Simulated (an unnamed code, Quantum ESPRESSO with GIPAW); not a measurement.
# Solid-state NMR of AlPO4 (Berlinite) by GIPAW

Wanted: NMR shieldings for each site of AlPO4 (Berlinite).

**The experiment to be reproduced.** 31P isotropic shift -24 ppm, in “Formation of Geopolymers Using Sodium Silicate Solution and Aluminum Orthophosphate” (2020; PMC7560488). Shifts are on the scales named with the reference lines below. The 27Al shift is 45 ppm against aqueous Al3+, in “On the use of atomistic simulations to aid bulk metallic glasses structural elucidation with solid-state NMR” (2017; PMC5571217), quoting earlier work.

Main program and level: Quantum ESPRESSO with GIPAW 8.0dev (patched build); DFT, PBEsol, plane-wave PAW (pslibrary 1.0.0 recipes), scalar-relativistic, GIPAW; a patched development version of the program.

This is a report of a sequence of runs, with most program output left out.

**1. Starting point**

The structure is trigonal, space group P3_221 (No. 154). The conventional cell has a = 4.944 Å, b = 4.944 Å, c = 10.950 Å, α = 90.00°, β = 90.00°, γ = 120.00°. P has 4 O at 1.52 to 1.53 Å nearest. Nearest to Al lie 4 O at 1.73 to 1.74 Å. Nearest to O lie 1 P at 1.52 Å and 1 Al at 1.74 Å. O has 1 P at 1.53 Å and 1 Al at 1.73 Å nearest. Farther neighbours and most contacts between anions are not listed.

The cell is an entry of the Crystallography Open Database.

**2. Ground state**

The shielding is a linear response of the occupied states, which this run provides. It is converged far beyond what an energy needs, since the response uses the wavefunctions themselves. No empty states are asked for: the response is solved without them. The mesh has a spacing of 0.37 Å⁻¹ at most. The PAW files were made with ld1.x from the pslibrary 1.0.0 recipes, with GIPAW reconstruction switched on.

run_scf.py

```python
from ase import Atoms
from ase.calculators.espresso import Espresso, EspressoProfile

atoms = Atoms(
    ['P', 'P', 'P', 'Al', 'Al', 'Al', 'O', 'O', 'O', 'O', 'O', 'O', 'O', 'O', 'O', 'O', 'O', 'O'],
    cell=[
        [4.94380000, 0.00000000, 0.00000000],
        [-2.47190000, 4.28145639, 0.00000000],
        [0.00000000, 0.00000000, 10.94980000],
    ],
    scaled_positions=[
        [0.53310000, 0.53310000, 0.00000000],
        [0.00000000, 0.46690000, 0.33333333],
        [0.46690000, 0.00000000, 0.66666667],
        [0.53354000, 0.53354000, 0.50000000],
        [0.00000000, 0.46646000, 0.83333333],
        [0.46646000, 0.00000000, 0.16666667],
        [0.15808000, 0.74259000, 0.71714983],
        [0.84192000, 0.58451000, 0.94951683],
        [0.58451000, 0.84192000, 0.05048317],
        [0.74259000, 0.15808000, 0.28285017],
        [0.25741000, 0.41549000, 0.38381650],
        [0.41549000, 0.25741000, 0.61618350],
        [0.12450000, 0.70813000, 0.23078983],
        [0.87550000, 0.58363000, 0.43587683],
        [0.58363000, 0.87550000, 0.56412317],
        [0.70813000, 0.12450000, 0.76921017],
        [0.29187000, 0.41637000, 0.89745650],
        [0.41637000, 0.29187000, 0.10254350],
    ],
    pbc=True,
)
atoms.calc = Espresso(
    profile=EspressoProfile(command='mpirun -np 8 pw.x -nk 8', pseudo_dir='./'),
    pseudopotentials={
        'P': 'P.pbesol-n-kjpaw_psl.1.0.0-gipaw.UPF',
        'Al': 'Al.pbesol-n-kjpaw_psl.1.0.0-gipaw.UPF',
        'O': 'O.pbesol-n-kjpaw_psl.1.0.0-gipaw.UPF',
    },
    input_data={
        'control': {'calculation': 'scf', 'prefix': 'x', 'outdir': './tmp/'},
        'system': {'ecutwfc': 55, 'ecutrho': 330, 'nbnd': 48},
        'electrons': {'conv_thr': 1.0e-10, 'mixing_beta': 0.7, 'electron_maxstep': 100},
    },
    kpts=(4, 4, 2),
    koffset=(0, 0, 0),
)
print('energy', atoms.get_potential_energy(), 'eV')
```

ASE writes espresso.pwi from it and starts pw.x, whose log goes to espresso.pwo.

On the command line:

```sh
> python run_scf.py
```

It took 82 s on 8 MPI ranks of Arm Neoverse V2, shared host; peak memory 1.9 GiB; 11 min of CPU time.

It converged in 32 cycles to an estimated accuracy of 1e-10 Ry, on 8 irreducible k-points.

**3. Magnetic response**

A uniform field breaks periodicity, so gipaw.x applies it as a wave of small q and takes the limit. It solves for the first-order states, builds the induced current and gets the field at each nucleus by Biot–Savart; the PAW spheres add what the smooth waves miss near the nuclei. pawproj makes the reconstruction use the PAW data sets' own projectors.

nmr.in

```
&inputgipaw
  job = 'nmr'
  prefix = 'x'
  tmp_dir = './tmp/'
  restart_mode = 'from_scratch'
  verbosity = 'low'
  q_gipaw = 0.01
  spline_ps = .true.
  conv_threshold = 1.0d-14
  use_nmr_macroscopic_shape = .false.
  pawproj(1) = .true.
  pawproj(2) = .true.
  pawproj(3) = .true.
/
```

On the command line:

```sh
> mpirun -np 8 gipaw.x -in nmr.in > nmr.out
```

The job ended after 10 min (8 MPI ranks; peak memory 1.1 GiB).

The f-sum rule is met to 0.0056 of 93.0 (0.006 %). Converged shieldings require that this miss be small, but a small miss does not prove them. gipaw.x warns that with these symmetry operations the susceptibility and the shape term are unreliable; the other terms are not touched.

From the symmetric part of each tensor, with principal values σ11 ≤ σ22 ≤ σ33: σ_iso is their mean, the span is σ33 − σ11 and the skew 3(σ_iso − σ22)/span. (gipaw.x prints an anisotropy in another convention.)

| site | atom no. | atoms in cell | σ_iso (ppm) | span (ppm) | skew |
| --- | --- | --- | --- | --- | --- |
| P | 1 | 3 | 305.6 | 7.9 | -0.28 |
| Al | 4 | 3 | 507.0 | 10.7 | 0.59 |
| O(1) | 7 | 6 | 185.1 | 86.3 | 0.90 |
| O(2) | 13 | 6 | 183.6 | 84.3 | 0.88 |

The macroscopic shape term is switched off. For a spherical sample the valence susceptibility of this run would add about 7 ppm to every site, a rough estimate, since the susceptibility converges slowly and lacks part of the PAW terms, above all in hexagonal and trigonal cells. Differences within the crystal don't depend on it, but shieldings of different compounds can't be compared to better than a few ppm without it.

In this run the largest span is that of O(1) (site symmetry 1), with principal values 154.8, 159.3 and 241.1 ppm.

How the isotropic values are made up (ppm). The core part is that of the free atom's core; bare is the current of the smooth valence states; the last two are what the PAW spheres add to the diamagnetic and the paramagnetic current:

| site | core | bare | reconstruction, dia | reconstruction, para |
| --- | --- | --- | --- | --- |
| P | 907.9 | -40.2 | -1.9 | -560.2 |
| Al | 765.9 | -17.8 | 2.4 | -243.5 |
| O(1) | 270.5 | 52.8 | 18.4 | -156.7 |
| O(2) | 270.5 | 52.4 | 18.4 | -157.7 |

27Al and 17O also have a quadrupolar coupling here. It is not given: on PAW files the efg job of this gipaw.x leaves out the augmentation charge of neighbouring atoms and can miss by tens of per cent.

**4. Sites, surroundings and shifts**

Spectra are read against a reference compound, and shifts rise as shieldings fall. A slope other than one corrects for the functional's tendency to overstate or understate differences of shielding.

Reference lines, from the same functional and files: 31P: δ = (270.1 − σ) / 1.149, zero at H3PO4 85%, fitted to 4 measured values, from BPO4, CsH2PO4, Li3PO4 and NH4H2PO4, with a scatter of 0.92 ppm r.m.s. (this compound left out), on σ without the shape term. Kinds of site that fitted badly were split off after the misses were seen, so the scatter is that of the points kept.

Covalently bonded atoms count as neighbours within 1.18 times the sum of their radii. Otherwise a cation's neighbours lie within 1.2 times its shortest bond (1.3 for large cations, each anion's radius taken off where they differ), and an anion's are the cations that count it.

| site | atom no. | atoms in cell | surroundings | bonds (Å) | δ_iso (ppm) |
| --- | --- | --- | --- | --- | --- |
| P | 1 | 3 | PO4, Q4(4Al) | 1.52 to 1.53 | -30.9 |
| Al | 4 | 3 | AlO4 | 1.73 to 1.74 | - |
| O(1) | 7 | 6 | bridging Al-O-P, 142° | 1.52 to 1.74 | - |
| O(2) | 13 | 6 | bridging Al-O-P, 143° | 1.53 to 1.73 | - |

The 2 O sites spread over 1.5 ppm in shielding, from O(2) (least shielded) to O(1).

Simulated spectrum, 31P MAS at 10 kHz, 20 T (345.0 MHz), lines broadened by 1.2 ppm; rigid lattice, with dipolar and J couplings left out: a single narrow line at -30.9 ppm.

**5. Comparison with the measured values**

| quantity | site | measured | calculated | difference |
| --- | --- | --- | --- | --- |
| 31P isotropic shift (ppm) | P | -24 | -30.9 | -6.9 |

Without a fitted line the measured shift still tests the calculation: for an exact theory σ + δ is one number for all compounds of a nucleus, up to the shape term, which is left out of σ and differs by some ppm between compounds.

| nucleus, site | σ_iso (ppm) | measured δ (ppm) | σ + δ (ppm) | σ + δ of other compounds, same level |
| --- | --- | --- | --- | --- |
| 27Al, Al | 507.0 | 45 | 552.0 | Al2O3 544.9 |

**6. What came out**

| Quantity | Value |
| --- | --- |
| 31P shift | -30.9 ppm |
| 27Al shielding without shape term | 507.0 ppm |
| 17O shielding without shape term | 183.6, 185.1 ppm |

In words: 31P has one site (PO4, Q4(4Al)), with isotropic shift -30.9 ppm. For 27Al, σ + δ is 552.0 ppm here and 544.9 ppm in Al2O3: with that reference and slope one the shift would be off by -7.1 ppm. Verdict on the shifts: 31P poor, missed by 6.9 ppm at most, 7.5 times the scatter of its line. No sound run at another cutoff or mesh is at hand, so convergence rests on the f-sum rule and on experience with these files. This build of gipaw.x prints that it is not audited and that its numbers are no references by themselves. It also reports spline_ps as false although the input sets it; why was not traced.

[Logs are printed without paths, hosts, clocks, repeated set-up lines and the standing remarks that a program may print on its own settings, such as how far it seeks lower states.]

[Hosts, paths, dates, database ids (printed as entryN), source tags and the programs' standing remarks are cut or masked in the printed files.]

[Where no reference line passes its bar on scatter, no shift is given, so a measured shift of this compound may stand uncompared.]
